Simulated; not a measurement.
# O_i (8-fold void) in Li2O (Fm-3m): charge-transition levels and formation energies

Aim: at which Fermi levels does O_i (8-fold void) in Li2O (Fm-3m) change its charge? The model is a cell of 81 host atoms with 1 O put in.

Calculated with an electronic-structure code; place-levels on PBEsol runs: charge-transition levels and formation energies with image-charge correction and potential alignment at the atomic sites; PAW set soft_1.

### 1. Starting point

The cell holds 82 atoms: 54 Li and 28 O. Its edges and angles: a = 9.712 Å, b = 9.712 Å, c = 9.712 Å, α = 60.0°, β = 60.0°, γ = 60.0°. It derives from Li2O (space group Fm-3m). Nearest the centre at fractional (0.167, 0.833, 0.833): O82 at 0.00 Å, Li16 at 1.98 Å, Li53 at 1.98 Å, Li22 at 1.98 Å, Li26 at 1.98 Å, Li20 at 1.98 Å, Li79 at 1.98 Å, Li8 at 1.98 Å.

The host's dielectric constants go in as inputs: 2.94 for the electrons alone, 7.44 with the ions, from a response run on this crystal (DFPT, PBEsol) at that run's own cell.

The cell's shortest repeat is 9.7 Å.

### 2. What was run first

A transition level is the Fermi level at which two charge states cost the same, so each charge needs its own total energy, at its own relaxed structure.

Each atom starts 0.05 Å or so off its site in a random direction: a symmetric start keeps its symmetry, and would miss off-centre moves and Jahn–Teller distortions. Forces are taken at one point at (¼, ¼, ¼). The cell holds 2 electrons more than the neutral one, with a uniform background that keeps it neutral on the whole.

The sampling was tested on the host first: at the k-points planned (1x1x1 shifted 0.25 0.25 0.25) its energy lies 0.004 eV an atom from the dense-mesh value, under the bound of 0.02 eV set for this test; that bounds the host's error, not the defect's.

One of the inputs; charge, spin and start change from state to state.

qm2.relax/input.yaml

```yaml
crystal:
  lattice:
    - [0.0, 6.86718926, 6.86718926]
    - [6.86718926, 0.0, 6.86718926]
    - [6.86718926, 6.86718926, 0.0]
  atoms:
    - { symbol: Li, position: [0.25, 0.25, 0.25] }
    - { symbol: Li, position: [0.08333333, 0.08333333, 0.08333333] }
    - { symbol: O, position: [0.0, 0.0, 0.0] }
[... 4 atom lines left out ...]
    - { symbol: Li, position: [0.08333333, 0.08333333, 0.75] }
    - { symbol: O, position: [0.0, 0.0, 0.66666667] }
[... 3 atom lines left out ...]
    - { symbol: Li, position: [0.25, 0.58333333, 0.58333333] }
[... 2 atom lines left out ...]
    - { symbol: Li, position: [0.25, 0.58333333, 0.91666667] }
[... 3 atom lines left out ...]
    - { symbol: Li, position: [0.08333333, 0.75, 0.08333333] }
    - { symbol: O, position: [0.0, 0.66666667, 0.0] }
    - { symbol: Li, position: [0.25, 0.91666667, 0.58333333] }
[... 2 atom lines left out ...]
    - { symbol: Li, position: [0.25, 0.91666667, 0.91666667] }
    - { symbol: Li, position: [0.08333333, 0.75, 0.75] }
[... 9 atom lines left out ...]
    - { symbol: O, position: [0.33333333, 0.0, 0.66666667] }
[... 1 atom line left out ...]
    - { symbol: Li, position: [0.41666667, 0.41666667, 0.08333333] }
[... 1 atom line left out ...]
    - { symbol: Li, position: [0.58333333, 0.58333333, 0.58333333] }
[... 3 atom lines left out ...]
    - { symbol: Li, position: [0.41666667, 0.41666667, 0.75] }
[... 3 atom lines left out ...]
    - { symbol: O, position: [0.33333333, 0.66666667, 0.0] }
[... 1 atom line left out ...]
    - { symbol: Li, position: [0.41666667, 0.75, 0.41666667] }
[... 2 atom lines left out ...]
    - { symbol: Li, position: [0.41666667, 0.75, 0.75] }
    - { symbol: O, position: [0.33333333, 0.66666667, 0.66666667] }
[... 24 atom lines left out ...]
    - { symbol: Li, position: [0.91666667, 0.91666667, 0.91666667] }
[... 2 atom lines left out ...]
    - { symbol: O, position: [0.166667, 0.833333, 0.833333] }
  host:
    repeats: [3, 3, 3]
    atoms:
      - { symbol: Li, position: [0.75, 0.75, 0.75] }
      - { symbol: Li, position: [0.25, 0.25, 0.25] }
      - { symbol: O, position: [0.0, 0.0, 0.0] }
total_charge: -2
basis:
  ecutwfc: 420
  xc_grid: 2
hamiltonian:
  xc: pbesol
  pseudopotentials: { kind: paw, paw: { folder: soft_1 }, xc_functional: pbe }
kpoints:
  mp_grid: { grid: [1, 1, 1], shift: [0.25, 0.25, 0.25] }
scf:
  occupations: { method: fixed }
  max_iter: 60
output:
  forces: true
  charged_corrections:
    epsilon: 2.94
    static_epsilon: 7.44
    defect_position: [0.166667, 0.833333, 0.833333]
relax:
  f_tol: 0.02
  max_steps: 80
  random_displacement: { amplitude: 0.05, seed: 9347 }
checkpoint:
  write: "../qm2.relax.run"
  compress: false
  write_wavefunctions: true
  write_every: 100000
```

The run is started by

```sh
> dft run input.yaml --threads 4 --pin off --max-ram 7536MiB --backend cpu --events-out ev --progress --plain --runs-dir out
```

The relaxed structure is kept and the sampling changed to a 2×2×2 shifted mesh.

The run of this state that the levels use, under PBEsol:

qm2.point/input.yaml

```yaml
crystal:
  checkpoint: "../qm2.relax.run"
  host: checkpoint
total_charge: -2
basis:
  ecutwfc: 420
  xc_grid: 2
hamiltonian:
  xc: pbesol
  pseudopotentials: { kind: paw, paw: { folder: soft_1 }, xc_functional: pbe }
kpoints:
  mp_grid: { grid: [2, 2, 2], shift: [0.5, 0.5, 0.5] }
scf:
  occupations: { method: fermi_dirac, width: 0.01 }
  max_iter: 60
output:
  forces: true
  eigenvalues: true
  charged_corrections:
    epsilon: 2.94
    static_epsilon: 7.44
    defect_position: [0.166667, 0.833333, 0.833333]
  eigenstates: { localisation: true }
  populations: true
checkpoint:
  read: "../qm2.relax.run"
  write: "../qm2.point.run"
  compress: false
  write_wavefunctions: false
  write_every: 100000
```

Relaxations under PBEsol at one point at (¼, ¼, ¼); times on 4 threads of Arm Neoverse V2, shared host:

```
charge  moment (μB)  occupations        outcome  steps  largest displacement against the far atoms (Å)     time
    −2            0        fixed      converged      5                                            0.26     29 s
    −2            2        fixed      converged      8                                            0.25    2 min
    −1            1        fixed      converged     11                                            0.25  2.5 min
     0            0        fixed  not converged      -                                               -     20 s
     0            0  fermi-dirac      converged      5                                            0.17     56 s
     0            2        fixed      converged     13                                            0.24  2.9 min
    +1            1        fixed      converged      6                                            0.12  1.8 min
```

Single points under PBEsol at a 2×2×2 shifted mesh; times on 4 threads of Arm Neoverse V2, shared host:

```
charge  moment (μB)  occupations    outcome     time
    −2            0  fermi-dirac  converged     49 s
    −2            2  fermi-dirac  converged  2.1 min
    −1            1  fermi-dirac  converged  1.8 min
     0            0  fermi-dirac  converged     65 s
     0            2  fermi-dirac  converged  2.1 min
    +1            1  fermi-dirac  converged  2.1 min
```

Distances (Å) from O82 to the nearest atoms after relaxation with PBEsol:

```
charge  moment (μB)       1.       2.       3.       4.       5.       6.
    −2            0  Li 1.85  Li 1.85  Li 1.85  Li 1.85  Li 1.85  Li 1.85
    −2            2  Li 1.91  Li 1.91  Li 1.91  Li 1.91  Li 1.92  Li 1.92
    −1            1  Li 1.91  Li 1.91  Li 1.92  Li 1.92  Li 1.92  Li 1.92
     0            0  Li 1.92  Li 1.92  Li 1.96  Li 1.96  Li 1.96  Li 1.96
     0            2  Li 1.95  Li 1.95  Li 1.97  Li 1.97  Li 1.97  Li 1.97
    +1            1  Li 1.99  Li 1.99  Li 2.00  Li 2.00  Li 2.00  Li 2.00
```

### 3. Placing the levels, PBEsol

A charged cell interacts with its images and the background, and its potential has another zero than the host's. place-levels removes the first by a point-charge model, screened by the static dielectric constant since the ions have relaxed around the charge, and the second by comparing potentials at atoms far from the defect.

The host is a run of the defect-free crystal in the same cutoffs, grids and k-points, so that basis and sampling errors cancel in part in the differences. The host is run in a cell of 3 atoms on a matching mesh. Its band edges are searched through the zone by a band path, so the gap is smaller than, or equal to, that on the mesh. Chemical potentials are energies per atom of O (O2 molecule), run with the same functional and cutoff.

levels.point.yaml

```yaml
host:
  run: host.point.run
states: [qm2.point.run, qm2_M2.point.run, qm1_M1.point.run, q0.point.run, q0_M2.point.run, qp1_M1.point.run]
geometry_from:
  qm2.point.run: qm2.relax.run
  qm2_M2.point.run: qm2_M2.relax.run
  qm1_M1.point.run: qm1_M1.relax.run
  q0.point.run: q0.relax_smeared.run
  q0_M2.point.run: q0_M2.relax.run
  qp1_M1.point.run: qp1_M1.relax.run
  host.point.run: host.relax.run
chemical_potentials:
  O:
    energy: -558.291301
    dataset: <sha256 of the dataset>
epsilon: 2.94
static_epsilon: 7.44
vertical:
  - { from: qm2.point.run, to: qm2.point_neutral.run }
  - { from: qm2_M2.point.run, to: qm2_M2.point_neutral.run }
  - { from: qm1_M1.point.run, to: qm1_M1.point_neutral.run }
  - { from: qp1_M1.point.run, to: qp1_M1.point_neutral.run }
```

The run is started by

```sh
> dft place-levels levels.point.yaml -- --threads 4 --pin off --max-ram 7536MiB
```

Numbers of over 12 decimals in the logs are rounded to 6 here.

Output:

```text
[... repeated set-up lines and file paths are left out, and long positions are rounded to six places ...]
(+1/0) 0.075 eV above the valence edge, 4.805 eV under the conduction edge
(0/-1) 1.274 eV above the valence edge, 3.606 eV under the conduction edge
(-1/-2) 2.508 eV above the valence edge, 2.373 eV under the conduction edge
formation energy of charge +1: +2.279 eV with the Fermi level at the valence edge
formation energy of charge 0: +2.354 eV with the Fermi level at the valence edge
formation energy of charge -1: +3.629 eV with the Fermi level at the valence edge
formation energy of charge -2: +6.136 eV with the Fermi level at the valence edge
vertical -2 to 0: no energy, since no alignment is typed
  the change from vertical[0].from (qm2.point.run) to vertical[0].to (qm2.point_neutral.run): by its potential at epsilon 2.94 it stands at 0.167 0.834 0.833, with an rms radius of about 3.0 Å (1.7 1.7 1.7 Å across the planes of the cell's vectors); [...]
vertical -2 to 0: no energy, since no alignment is typed
  the change from vertical[1].from (qm2_M2.point.run) to vertical[1].to (qm2_M2.point_neutral.run): by its spins about the atoms it stands at 0.166 0.833 0.834, with an rms radius of about 3.2 Å (1.8 1.8 1.8 Å across the planes of the cell's vectors); [...]
vertical -1 to 0: no energy, since no alignment is typed
  the change from vertical[2].from (qm1_M1.point.run) to vertical[2].to (qm1_M1.point_neutral.run): by its spins about the atoms it stands at 0.167 0.834 0.833, with an rms radius of about 2.3 Å (1.3 1.3 1.3 Å across the planes of the cell's vectors); [...]
vertical +1 to 0: no energy, since no alignment is typed
  the change from vertical[3].from (qp1_M1.point.run) to vertical[3].to (qp1_M1.point_neutral.run): by its spins about the atoms it stands at 0.167 0.833 0.834, with an rms radius of about 2.5 Å (1.5 1.4 1.4 Å across the planes of the cell's vectors); [...]
  edges by pbesol, gap 4.880 eV; the host is sampled to repeats of 19.42 Å
  the defect's cells are sampled to repeats of 19.42 Å, like sampling
  charge +1: -26745.8566 eV with its correction of +0.395 eV, at epsilon 7.44, aligned at sites: +0.0718 eV, mean over 35 atomic sites at or beyond 4.86 Å from the defect at [0.1667, 0.8333, 0.8333], with +0.000000 for the charge's moments and without [...]
  charge 0: +0.000 eV for its dipole among its images, +0.000 omitted
  charge -1: -26738.6124 eV with its correction of +0.217 eV, at epsilon 7.44, aligned at sites: +0.1063 eV, mean over 35 atomic sites at or beyond 4.86 Å from the defect at [0.1667, 0.8333, 0.8333], with +0.000000 for the charge's moments and without [...]
  charge -2: -26733.1574 eV with its correction of +1.113 eV, at epsilon 7.44, aligned at sites: +0.0898 eV, mean over 35 atomic sites at or beyond 4.86 Å from the defect at [0.1667, 0.8333, 0.8333], with +0.000000 for the charge's moments and without [...]
  charge 0: states[3] (q0.point.run) stands 0.430 eV higher, with a moment of 0.00 μB against 2.00
  states[3] (q0.point.run): levels filled in part (TS 0.024 eV): its energy is of no whole electron's
  charge -2: states[1] (qm2_M2.point.run) stands 3.528 eV higher, with a moment of 2.00 μB against 0.00
  of states[5] (qp1_M1.point.run): it parts from the run at its places by a charge that spreads by about 1.5 Å along one vector (1.4 Å or more is wide), by the spins about the atoms, where the cell does not tell a trapped carrier from a band state. [...]
  of states[4] (q0_M2.point.run): its displacements don't fall off away from the defect: farther atoms stand 0.011 Å off the host's places. [...]
  of states[0] (qm2.point.run): it parts from the run at its places by a charge that spreads by about 1.7 Å along one vector (1.4 Å or more is wide), by its potential at epsilon 2.94, taken for that of held ions (one typed too small widens it), where the cell [...]
  of states[1] (qm2_M2.point.run): it parts from the run at its places by a charge that spreads by about 1.8 Å along one vector (1.4 Å or more is wide), by the spins about the atoms, where the cell does not tell a trapped carrier from a band state. [...]
  of vertical[0].from (qm2.point.run): it parts from the run at its places by a charge that spreads by about 1.7 Å along one vector (1.4 Å or more is wide), by its potential at epsilon 2.94, taken for that of held ions (one typed too small widens it), where [...]
  vertical[0].to (qm2.point_neutral.run): levels filled in part (TS 0.022 eV): its energy is of no whole electron's
  of vertical[1].from (qm2_M2.point.run): its displacements don't fall off away from the defect: farther atoms stand 0.011 Å off the host's places. [...]
  vertical[1].to (qm2_M2.point_neutral.run): levels filled in part (TS 0.021 eV): its energy is of no whole electron's
  of vertical[1].to (qm2_M2.point_neutral.run): its displacements don't fall off away from the defect: farther atoms stand 0.011 Å off the host's places. [...]
  vertical[2].to (qm1_M1.point_neutral.run): levels filled in part (TS 0.021 eV): its energy is of no whole electron's
  of vertical[3].from (qp1_M1.point.run): its displacements don't fall off away from the defect: farther atoms stand 0.014 Å off the host's places. [...]
  vertical[3].to (qp1_M1.point_neutral.run): levels filled in part (TS 0.026 eV): its energy is of no whole electron's
  of vertical[3].to (qp1_M1.point_neutral.run): its displacements don't fall off away from the defect: farther atoms stand 0.014 Å off the host's places. [...]
```

Elapsed: 0.65 s, on 4 threads of Arm Neoverse V2, shared host.

Levels between the charges placed, in eV above the valence top:

```
        gap (eV)  (+1/0)  (0/−1)  (−1/−2)
PBEsol      4.88    0.08    1.27     2.51
```

Corrections by state:

```
charge  moment (μB)  image terms and alignment (eV)  band filling (eV)  ε used  over the lowest of its charge, as the program ranks them, band filling apart (eV)
    +1          1.0                           0.395                  -    7.44                                                                              0.000
     0          2.0                           0.000                  -       -                                                                              0.000
    −1          1.0                           0.217                  -    7.44                                                                              0.000
    −2          0.0                           1.113                  -    7.44                                                                              0.000
     0          0.0                           0.000                  -       -                                                                              0.430
    −2          2.0                           0.926                  -    7.44                                                                              3.528
```

The charged structures listed were also run neutral, and place-levels reads from each pair, by the potential or the spins, how wide the charge is by which they differ; that can be the carrier of either run.

```
charge  rms radius (Å)  spread where it is widest against the cell (Å)  wide from (Å)  reading
    +1             2.5                                            1.46           1.37     wide
    −1             2.3                                            1.33           1.37   narrow
    −2             3.0                                            1.73           1.37     wide
```

The neutral runs of these pairs need not share the spin of the lowest neutral state, and very wide values only mean spread over the cell.

From the program's caveats on the states, each cut to its opening words:

- charge +1 (1 μB): it parts from the run at its places by a charge that spreads by about 1.5 Å along one vector (1.4 Å or more is wide), by the spins about the atoms, where the [...]
- charge +1 (1 μB): its displacements don't fall off away from the defect: farther atoms stand 0.014 Å off the host's places
- charge 0 (2 μB), −2 (2 μB): its displacements don't fall off away from the defect: farther atoms stand 0.011 Å off the host's places
- charge −2: it parts from the run at its places by a charge that spreads by about 1.7 Å along one vector (1.4 Å or more is wide), by its potential at epsilon 2.94, taken [...]
- charge −2 (2 μB): it parts from the run at its places by a charge that spreads by about 1.8 Å along one vector (1.4 Å or more is wide), by the spins about the atoms, where the [...]
- charge −2 (2 μB): its moments are held at its close (magnetization.spin_locking), by a field of 1.940 eV a Bohr magneton, and its energy and levels are of the state that this [...]

The host's formation energy from the elements is -1.867 eV per atom; it sets how far the chemical potentials can move.

Limit set by the element alone; other compounds of these elements are not counted. Chemical potentials from the elements' reference states: Li 0.00 eV, O -5.60 eV. Formation energies (Li-rich), with the Fermi level at the valence top and at the conduction bottom (gap 4.88 eV):

```
charge  at valence top (eV)  at conduction bottom (eV)  correction included (eV)
    +1                 7.88                      12.76                      0.39
     0                 7.95                       7.95                      0.00
    −1                 9.23                       4.35                      0.22
    −2                11.74                       1.98                      1.11
```

Fermi level (eV), lowest formation energy (eV) and a bar from the least value:
```
     0.00       7.88 ##############################
     0.44       7.95 ##############################
     0.89       7.95 ##############################
     1.33       7.90 ##############################
     1.77       7.46 ###########################
     2.22       7.01 #########################
     2.66       6.41 ######################
     3.11       5.52 ##################
     3.55       4.64 #############
     3.99       3.75 #########
     4.44       2.86 ####
     4.88       1.98
```

Limit set by the element alone; other compounds of these elements are not counted. Chemical potentials from the elements' reference states: O 0.00 eV, Li -2.80 eV. Formation energy by charge state (O-rich; gap 4.88 eV):

```
charge  at valence top (eV)  at conduction bottom (eV)  correction included (eV)
    +1                 2.28                       7.16                      0.39
     0                 2.35                       2.35                      0.00
    −1                 3.63                      -1.25                      0.22
    −2                 6.14                      -3.62                      1.11
```

```tsv
Fermi level (eV)	lowest formation energy (eV)
0.00	2.28
0.44	2.35
0.89	2.35
1.33	2.30
1.77	1.86
2.22	1.41
2.66	0.81
3.11	-0.08
3.55	-0.96
3.99	-1.85
4.44	-2.74
4.88	-3.62
```

### 4. Results

```yaml
gap_of_the_host: 4.88 eV (PBEsol)
level_plus_1_over_0: 0.08 eV above the valence top
level_0_minus_1: 1.27 eV above the valence top
level_minus_1_minus_2: 2.51 eV above the valence top
lowest_of_the_charges_placed_just_above_the_valence_top_0p02_ev: +1
lowest_of_the_charges_placed_just_below_the_conduction_bottom_0p02_ev: −2
lowest_formation_energy_at_mid_gap_of_the_charges_run_li_rich: 6.79 eV
lowest_formation_energy_at_mid_gap_of_the_charges_run_o_rich: 1.19 eV
```

In words: Of the charges placed (−2, −1, 0 and +1), the lowest changes at 0.08 eV (+1/0), 1.27 eV (0/−1) and 2.51 eV (−1/−2) above the valence top, in a gap of 4.88 eV. (+1/0) lies nearer to a band edge than the share of the finite-size correction in it (0.39 eV), and that correction holds for a localised charge alone. (+1/0) lies 0.08 eV from a band edge, less than the doubt on such levels. Charges above +1 and below −2 were not placed, so these runs say nothing of levels that involve them. States placed: +1 at 1 μB; 0 at 2 μB and 0 μB; −1 at 1 μB; −2 at 0 μB and 2 μB. Other spin states or structures, where not listed, weren't placed. Keep in mind: PBEsol makes the gap too small and tends to spread out bound carriers; where a gas molecule sets a chemical potential or the host's formation energy, its binding is uncorrected.

[Logs are printed without paths, hosts, clocks, repeated set-up lines and the standing remarks that a program may print on its own settings, such as how far it seeks lower states.]

[Hosts, paths, dates, database ids (printed as entryN), source tags and the programs' standing remarks are cut or masked in the printed files.]

[Where a table of states has a column of steps, it counts the stored structures, which are thinned; the runs took as many ionic steps or more.]

[A defect's name tells the site on which it was built; relaxed atoms can leave that site.]

[For some hosts the program warned that the k-mesh of the response run may be too coarse for force constants and the static dielectric constant; such warnings are not shown here.]
